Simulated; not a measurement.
Consider LiMnF4, space group C2/m.

```
Li Mn F
1.0
     3.28161   -3.12049    0.00000
     6.56323    6.24098    0.00000
     3.10402    3.12049    3.11376
Li Mn F
2 2 8
Direct
  0.50000 0.25000 0.00000
  0.50000 0.75000 0.00000
  0.00000 0.75000 0.50000
  0.00000 0.25000 0.50000
  0.29305 0.10348 0.50000
  0.29305 0.60348 0.50000
  0.70695 0.89652 0.50000
  0.70695 0.39652 0.50000
  0.19549 0.61443 0.96663
  0.19549 0.11443 0.96663
  0.80451 0.38557 0.03337
  0.80451 0.88557 0.03337
```

Method: PBEsol with U = 4 eV on Mn d; plane-wave spin-polarised DFT, collinear, default PAW files, self-consistent single point. Run with cutoff 420 eV, 7×6×10 k-mesh, Fermi-Dirac occupations, smearing width 0.05 eV, search for lower states off, initial order antiferro q=(0,1/2,1/2) +-, supercell matrix ([1, 0, 0], [0, 2, 0], [0, 1, 1]), start orbitals matrices of the lowest run so far, PAW set soft 2, starting moments 0 0 4.5 -4.5 0 0 0 0 0 0 0 0 μB. Functional: PBEsol with U = 4 eV on Mn d. The cell is a computed entry of a database, at its computed volume; whether it is the phase that this substance takes at low temperature was not checked, so the results belong to this structure alone. The program's own search for lower states was off in the run that this rests on.

Question: Predict the site moment.

Opposed moments of equal size cancel, so the cell has no net moment. Symmetry leaves 4 kinds of site among the 12 atoms, and equivalent atoms carry values of equal size. Of the site moment by atom, the largest in size is 3.24 μB, on Mn3.

Site moment by atom:

| atom | site moment (μB) |
| --- | --- |
| Li1 | 0.00 |
| Li2 | 0.00 |
| Mn3 | 3.24 |
| Mn4 | -3.24 |
| F5 | 0.00 |
| F6 | 0.00 |
| F7 | 0.00 |
| F8 | 0.00 |
| F9 | -0.04 |
| F10 | 0.04 |
| F11 | 0.04 |
| F12 | -0.04 |

Cost of the run (SCF, PBEsol+U, spin-polarised, LiMnF4, 12 atoms, k-mesh 7×6×10, cutoff 420 eV): 45 s of wall time on 4 threads of Arm Neoverse V1, shared host.

[Logs and program files are shortened in this print: banners, set-up blocks, solver, clock and traceback lines can be left out without a mark of their own.]

[Logs are printed without paths, hosts, clocks, repeated set-up lines and the standing remarks that a program may print on its own settings, such as how far it seeks lower states.]

[Hosts, paths, dates, database ids (printed as entryN), source tags and the programs' standing remarks are cut or masked in the printed files.]

[Where a cell is said to come from a database of computed structures, the database is the Materials Project.]
